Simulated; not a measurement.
# CdF2 (model structure): what the settings do to the optical spectrum

Aim: to see which settings the spectrum of CdF2 (model structure) depends on, and what each costs. The cell was made here by substitution or stacking, whether or not such a phase is known.

Main program and level: unnamed code; DFT, PBE, plane-wave PAW, default files, scalar-relativistic, independent-particle optical response without local fields.

### Step 1. Starting point

The cell holds 3 atoms: 1 Cd and 2 F. Its edges and angles: a = 2.960 Å, b = 2.960 Å, c = 28.210 Å, α = 90.0°, β = 90.0°, γ = 60.2°. All Cl replaced by F in a single layer of CdCl2. Vacuum lies along c. The height across the vacuum is the one that the program set for its solve, not the one typed.

Structure file:

```cif
data_structure
_symmetry_space_group_name_H-M 'P 1'
_symmetry_Int_Tables_number 1
_cell_length_a 2.9599
_cell_length_b 2.9597
_cell_length_c 28.2101
_cell_angle_alpha 90.000
_cell_angle_beta 90.000
_cell_angle_gamma 60.219
_cell_volume 214.50
loop_
_atom_site_label
_atom_site_type_symbol
_atom_site_fract_x
_atom_site_fract_y
_atom_site_fract_z
_atom_site_occupancy
Cd1 Cd 0.66717 0.66549 0.33453 1
F2 F 0.00000 0.00000 0.37361 1
F3 F 0.33434 0.33099 0.29544 1
```

### Step 2. Relaxation

The structure was built or cut out here, so it is relaxed before any spectrum is computed.

This step: DFT, PBE, plane-wave PAW, default files, scalar-relativistic, relaxation.

Contents of input.yaml:

```yaml
crystal:
  lattice:
    - [2.95993756, 0.0, 0.0]
    - [1.47006705, 2.56882686, 0.0]
    - [0.0, 0.0, 18.87396684]
  atoms:
    - { symbol: Cd, position: [0.66717091, 0.66549302, 0.5] }
    - { symbol: F, position: [0.0, 0.0, 0.55841449] }
    - { symbol: F, position: [0.33434183, 0.33098603, 0.44158551] }
  periodic: [true, true, false]
kpoints:
  mp_grid: { grid: [10, 10, 1] }
scf:
  occupations: { method: fermi_dirac, width: 0.05 }
hamiltonian:
  xc: pbe
  pseudopotentials: { kind: paw }
output:
  forces: true
  stress: true
relax:
  f_tol: 0.02
  max_steps: 50
  cell: {}
```

Started as:

```sh
$ dft run input.yaml --threads 4 --pin off --max-ram 8192MiB --backend cpu --events-out ev --progress --plain --runs-dir out
```

Numbers of over 12 decimals in the logs are rounded to 6 here.

The log of the run:

```text
[...]
F+E_penalty+E_count = -9871.95632272 eV   max|allowed force component| = 3.085e-3 eV/Å   (the final SCF, on the basis selected at the relaxed cell)
  cell:  # Å, volume = 308.2091 Å³
    - [3.551610, 0.00676786, 0]
    - [1.769798, 3.079584, 0]
    - [0, 0, 28.210053]
  atoms:
    - { symbol: Cd, position: [0.667171, 0.665493, 0.334526] }
    - { symbol: F, position: [0.000497703, -0.00116936, 0.369782] }
    - { symbol: F, position: [0.333844, 0.332155, 0.299269] }
[key lines of the parts left out:]
SCF converged after 6 iterations
Free energy (F): -9871.956323 eV
Fermi energy:    -6.777131 eV
P = ½ c Tr σ = 0.0327 N/m
```

Run time: 16 s. Hardware: 4 threads of AMD EPYC 9R45, shared host; peak memory 0.78 GiB.

With the open boundary the program solves in a cell lengthened to 28.2 Å along the normal; volumes below are of that cell.

The steps of the relaxation:

| step | energy less that of the first step (eV) | largest force component (eV/Å) | volume (Å³) |
| --- | --- | --- | --- |
| 1 | 0.0000 | 3.8660 | 214.50 |
| 2 | -1.4364 | 1.0395 | 235.83 |
| 3 | -1.8124 | 0.2664 | 258.27 |
| 4 | -1.8285 | 0.0185 | 282.09 |
| 5 | -1.8649 | 0.0246 | 271.20 |
| 6 | -1.8647 | 0.0034 | 271.82 |
| 7* | -2.0907 | 0.0052 | 271.82 |
| 8 | -2.1781 | 0.0111 | 285.78 |
| 9 | -2.2023 | 0.0119 | 305.79 |
| 10 | -2.2049 | 0.0015 | 304.07 |
| 11* | -2.2455 | 0.0035 | 304.07 |
| 12 | -2.2456 | 0.0055 | 307.19 |
| 13 | -2.2452 | 0.0028 | 308.21 |
| 14* | -2.2475 | 0.0031 | 308.21 |

Relaxation steps marked * repeat the geometry before them on a plane-wave basis chosen anew for their cell, so energy and pressure can jump there.

The run keeps the 2 symmetry operations that it works with, so distortions that break them were not tested.

| cell as run | before | after | change |
| --- | --- | --- | --- |
| a (Å) | 2.960 | 3.552 | +20.0 % |
| b (Å) | 2.960 | 3.552 | +20.0 % |
| γ (°) | 60.22 | 60.01 | -0.4 % |

The atoms that moved most (Å, along periodic axes as changes of fractional coordinates times the final cell, across vacuum about the mean position):

| atom | dx | dy | dz | length |
| --- | --- | --- | --- | --- |
| F3 | 0.000 | 0.004 | 0.108 | 0.108 |
| F2 | 0.000 | -0.004 | -0.108 | 0.108 |

Final coordinates:

```cif
data_structure
_symmetry_space_group_name_H-M 'P 1'
_symmetry_Int_Tables_number 1
_cell_length_a 3.5516
_cell_length_b 3.5519
_cell_length_c 28.2101
_cell_angle_alpha 90.000
_cell_angle_beta 90.000
_cell_angle_gamma 60.005
_cell_volume 308.21
loop_
_atom_site_label
_atom_site_type_symbol
_atom_site_fract_x
_atom_site_fract_y
_atom_site_fract_z
_atom_site_occupancy
Cd1 Cd 0.66717 0.66549 0.33453 1
F2 F 0.00050 0.99883 0.36978 1
F3 F 0.33384 0.33216 0.29927 1
```

The relaxation ends with a largest force component of 0.0031 eV/Å.

### Step 3. Spectrum

The spectrum is a sum over vertical transitions between filled and empty bands at the fixed density, so many empty bands are needed.

This step: DFT, PBE, plane-wave PAW, default files, scalar-relativistic, independent-particle optical response without local fields.

Contents of input.yaml:

```yaml
crystal:
  lattice:
    - [3.5516104583, 0.0067678617, 0.0]
    - [1.7697977974, 3.0795842981, 0.0]
    - [0.0, 0.0, 16.99]
  atoms:
    - { symbol: Cd, position: [0.6671709133, 0.6654930167, 0.5] }
    - { symbol: F, position: [0.0004977032, -0.0011693588, 0.5585402458] }
    - { symbol: F, position: [0.3338441235, 0.3321553922, 0.4414597542] }
kpoints:
  mp_grid: { grid: [9, 9, 1] }
scf:
  occupations: { method: fixed }
hamiltonian:
  xc: pbe
  pseudopotentials: { kind: paw }
output:
  optics:
    e_range: [0, 10]
    de: 0.05
    sigma: 0.15
    nscf_kmesh: { grid: [15, 15, 1] }
    bands: { spectra_wanted_up_to: 10 }
```

The log of the run:

```text
[...]
Crystal: 3 atoms, lattice volume = 185.624 Å³
Basis set: ecut = 420 eV, 3591 PW (Γ)
Bands: 21, of which v1, the nominal top of the filled ones, is band 17 counted from 1 (16 counted from 0)
[...]
k-points: 41 of 81
[...]
SCF 1 converged in 8 iterations: F = -9871.956494 eV  dr2 = 9.26e-12
[...]
SCF converged after 8 iterations
Free energy (F): -9871.956494 eV
[...]
Fermi energy:    -5.599725 eV
[...]
(head of the table of spectra)
# eps_inf(xx yy zz) = 1.458159 1.458182 1.367525
# eps_inf_bands = all
# eps_inf_summed_bands(xx yy zz) = 1.336077 1.336101 1.240458
# eps_inf_completed(xx yy zz) = 1.458159 1.458182 1.367525
# k_sum = mesh_cells
# eps2_relative_error = 0.0010
# eps_inf_relative_error = 0.0055
# f_sum_n_eff(xx yy zz) = 5.094054 5.094154 4.625849 of n_electrons = 34.000000
# f_sum_n_eff_momentum_only(xx yy zz) = 3.913378 3.913230 3.268071
# n_bands = 29
# n_bands_set_by = photon_energy
# valid_up_to_ev = 14.400504
# evaluated_top_ev = 118.050000
# all_electron_strengths = true
# band_completion = completed
# lanczos_steps = 12
# wanted_up_to_ev = 10.000000
# change_inside_cells = 0.0012 (estimated)
```

Wall time 19 s (4 threads); peak memory 1.5 GiB; 72 s of CPU time.

Numbers from this step:

- static polarisability along x: 0.6194 Å
- onset (0.5 % absorbance, or the direct gap if higher): 4.856 eV
- strongest absorbance peak: 9.487 eV
- peak absorbance: 7.481 %
- least direct gap on the mesh: 3.872 eV
- bands summed: 29
- spectra valid up to: 14.40 eV
- program's estimate of the k-sum error in Im epsilon: 0.1 %
- electrons in the f-sum: 5.094

The absorbance of the free sheet, E ∥ x or y has structure finer than the step of the table below, so its rows give means over 0.5 eV, whole bins alone (the curve runs from 0 to 10 eV). Peaks (eV: height): 9.50: 7.47.

The absorbance of the free sheet, E ∥ x or y by photon energy; means over each step:

photon energy (eV), absorbance of the free sheet, E ∥ x or y (%) and a bar:
```
      3.5       0.00 
      4.0       0.06 
      4.5       0.22 #
      5.0       1.55 #######
      5.5       2.49 ############
      6.0       2.22 ##########
      6.5       2.03 ##########
      7.0       1.94 #########
      7.5       2.66 ############
      8.0       2.60 ############
      8.5       2.80 #############
      9.0       4.07 ###################
      9.5       6.40 ##############################
```

### Step 4. Functional r2SCAN

Against step 3, at the same geometry, the functional and the cutoff change.

One rung up from the GGA: a meta-GGA.

This step: DFT, r2SCAN, plane-wave PAW, default files, scalar-relativistic, independent-particle optical response without local fields.

Changes to input.yaml since step 3:

```diff
@@ -14,3 +14,3 @@
 hamiltonian:
-  xc: pbe
+  xc: r2scan
   pseudopotentials: { kind: paw }
```

Total energies of two functionals don't compare. The cutoff isn't typed and follows the default for these files.

The log of the run:

```text
[...]
Crystal: 3 atoms, lattice volume = 185.624 Å³
Basis set: ecut = 500 eV, 4753 PW (Γ), exchange–correlation on 108×108×500 points (64 copies of the dense FFT grid, shifted against one another)
Bands: 21, of which v1, the nominal top of the filled ones, is band 17 counted from 1 (16 counted from 0)
[...]
k-points: 41 of 81
[...]
SCF 1 converged in 9 iterations: F = -9888.911501 eV  dr2 = 3.28e-12
[...]
SCF converged after 9 iterations
Free energy (F): -9888.911501 eV
[...]
Fermi energy:    -6.062748 eV
[...]
(head of the table of spectra)
# eps_inf(xx yy zz) = 1.394816 1.394836 1.322131
# eps_inf_bands = all
# eps_inf_summed_bands(xx yy zz) = 1.272313 1.272332 1.192900
# eps_inf_completed(xx yy zz) = 1.394816 1.394836 1.322131
# k_sum = mesh_cells
# eps2_relative_error = 0.0015
# eps_inf_relative_error = 0.0067
# f_sum_n_eff(xx yy zz) = 4.842307 4.842424 4.265358 of n_electrons = 34.000000
# f_sum_n_eff_momentum_only(xx yy zz) = 3.472392 3.472115 2.784623
# n_bands = 28
# n_bands_set_by = photon_energy
# valid_up_to_ev = 14.806381
# evaluated_top_ev = 119.250000
# all_electron_strengths = true
# band_completion = completed
# lanczos_steps = 12
# wanted_up_to_ev = 10.000000
# change_inside_cells = 0.0009 (estimated)
```

The job ended after 37 s (4 threads; peak memory 2.1 GiB).

Numbers from this step:

```
static polarisability along x                         : 0.5338 Å
onset (0.5 % absorbance, or the direct gap if higher) : 5.559 eV
least direct gap on the mesh                          : 4.565 eV
bands summed                                          : 28
spectra valid up to                                   : 14.81 eV
program's estimate of the k-sum error in Im epsilon   : 0.15 %
electrons in the f-sum                                : 4.842
```

The runs together. The absorbance of the free sheet by photon energy; read off at these points:

| photon energy (eV) | base run (%) | functional r2SCAN (%) |
| --- | --- | --- |
| 3.500 | 0 | 0 |
| 3.750 | 0.00244 | 0 |
| 4.000 | 0.0495 | 0 |
| 4.250 | 0.134 | 1.6e-5 |
| 4.500 | 0.215 | 0.00622 |
| 4.750 | 0.308 | 0.0654 |
| 5.000 | 1.52 | 0.147 |
| 5.200 | 2.75 | 0.209 |
| 5.250 | 2.73 | 0.224 |
| 5.500 | 2.47 | 0.351 |
| 5.750 | 2.33 | 1.94 |
| 6.000 | 2.22 | 2.57 |
| 6.250 | 2.12 | 2.36 |
| 6.500 | 2.03 | 2.24 |
| 6.750 | 1.95 | 2.14 |
| 7.000 | 1.87 | 2.05 |
| 7.250 | 2.26 | 1.96 |
| 7.500 | 2.76 | 1.88 |
| 7.750 | 2.68 | 1.80 |
| 8.000 | 2.58 | 1.97 |
| 8.250 | 2.58 | 2.67 |
| 8.500 | 2.78 | 2.62 |
| 8.750 | 3.07 | 2.55 |
| 9.000 | 3.83 | 2.45 |
| 9.250 | 5.80 | 2.61 |
| 9.500 | 7.47 | 2.82 |
| 9.750 | 4.12 | 3.31 |
| 10.000 | 2.50 | 4.90 |

The static polarisability goes from 0.619 to 0.534 Å, the least direct gap goes from 3.87 to 4.56 eV and the onset goes from 4.86 to 5.56 eV, at 2.0 times the base run's time.

### Step 5. Sum at the mesh points, 15×15×1

Without k·p interpolation the sum runs over the mesh points alone, as most programs do it; it is cheaper and noisier.

This step: DFT, PBE, plane-wave PAW, default files, scalar-relativistic, independent-particle optical response without local fields.

Changes to input.yaml since step 4:

```diff
@@ -14,3 +14,3 @@
 hamiltonian:
-  xc: r2scan
+  xc: pbe
   pseudopotentials: { kind: paw }
@@ -22,2 +22,3 @@
     nscf_kmesh: { grid: [15, 15, 1] }
+    kdotp_interpolation: "off"
     bands: { spectra_wanted_up_to: 10 }
```

The log of the run:

```text
[...]
Crystal: 3 atoms, lattice volume = 185.624 Å³
Basis set: ecut = 420 eV, 3591 PW (Γ)
Bands: 21, of which v1, the nominal top of the filled ones, is band 17 counted from 1 (16 counted from 0)
[...]
k-points: 41 of 81
[...]
SCF 1 converged in 8 iterations: F = -9871.956494 eV  dr2 = 9.26e-12
[...]
SCF converged after 8 iterations
Free energy (F): -9871.956494 eV
[...]
Fermi energy:    -5.599725 eV
[...]
(head of the table of spectra)
# eps_inf(xx yy zz) = 1.458264 1.458280 1.367798
# eps_inf_bands = all
# eps_inf_summed_bands(xx yy zz) = 1.336182 1.336197 1.240732
# eps_inf_completed(xx yy zz) = 1.458264 1.458280 1.367798
# k_sum = mesh_points (output.optics.kdotp_interpolation: off)
# eps_inf_relative_error = 0.0016
# f_sum_n_eff(xx yy zz) = 5.099937 5.099919 4.637082 of n_electrons = 34.000000
# f_sum_n_eff_momentum_only(xx yy zz) = 3.916332 3.916325 3.271430
# n_bands = 29
# n_bands_set_by = photon_energy
# valid_up_to_ev = 14.524371
# evaluated_top_ev = 118.050000
# all_electron_strengths = true
# band_completion = completed
# lanczos_steps = 11
# wanted_up_to_ev = 10.000000
```

Wall time 14 s (4 threads); peak memory 1.2 GiB; 51 s of CPU time.

This step gave:

```
static polarisability along x : 0.6196 Å
least direct gap on the mesh  : 3.872 eV
bands summed                  : 29
spectra valid up to           : 14.52 eV
electrons in the f-sum        : 5.100
```

The sum runs over mesh points 0.14 Å⁻¹ apart with no interpolation, so peaks are partly noise of the mesh and static values carry its error.

The absorbance of the free sheet has structure finer than the step of the table below, so its rows give means over 0.25 eV, whole bins alone (the curve runs from 0 to 10 eV). Peaks (eV: height): base run 9.500: 7.47; sum at the mesh points, 15×15×1 5.500: 2.97, 5.950: 2.94, 6.650: 3.05, 7.400: 3.44, 9.450: 7.88.

The runs together. Table of absorbance of the free sheet by photon energy; means over each step:

| photon energy (eV) | base run (%) | sum at the mesh points, 15×15×1 (%) |
| --- | --- | --- |
| 3.50 | 2.5e-5 | 8.6e-6 |
| 3.75 | 0.00475 | 0.00479 |
| 4.00 | 0.0513 | 0.0489 |
| 4.25 | 0.134 | 0.143 |
| 4.50 | 0.215 | 0.202 |
| 4.75 | 0.347 | 0.331 |
| 5.00 | 1.54 | 1.63 |
| 5.25 | 2.67 | 2.49 |
| 5.50 | 2.47 | 2.75 |
| 5.75 | 2.33 | 1.96 |
| 6.00 | 2.22 | 2.66 |
| 6.25 | 2.12 | 1.73 |
| 6.50 | 2.03 | 2.16 |
| 6.75 | 1.95 | 2.22 |
| 7.00 | 1.88 | 1.36 |
| 7.25 | 2.28 | 2.61 |
| 7.50 | 2.73 | 2.85 |
| 7.75 | 2.68 | 2.27 |
| 8.00 | 2.59 | 2.88 |
| 8.25 | 2.59 | 2.62 |
| 8.50 | 2.79 | 2.60 |
| 8.75 | 3.09 | 3.23 |
| 9.00 | 3.91 | 3.88 |
| 9.25 | 5.79 | 5.70 |
| 9.50 | 7.07 | 7.20 |
| 9.75 | 4.31 | 4.21 |

The static polarisability hardly moves (0.6194 to 0.6196 Å) and the least direct gap stays at 3.87 eV, in 77 % of the base run's time.

(Continued in part 2 of 2.)

[Logs are printed without paths, hosts, clocks, repeated set-up lines and the standing remarks that a program may print on its own settings, such as how far it seeks lower states.]

[Hosts, paths, dates, database ids (printed as entryN), source tags and the programs' standing remarks are cut or masked in the printed files.]
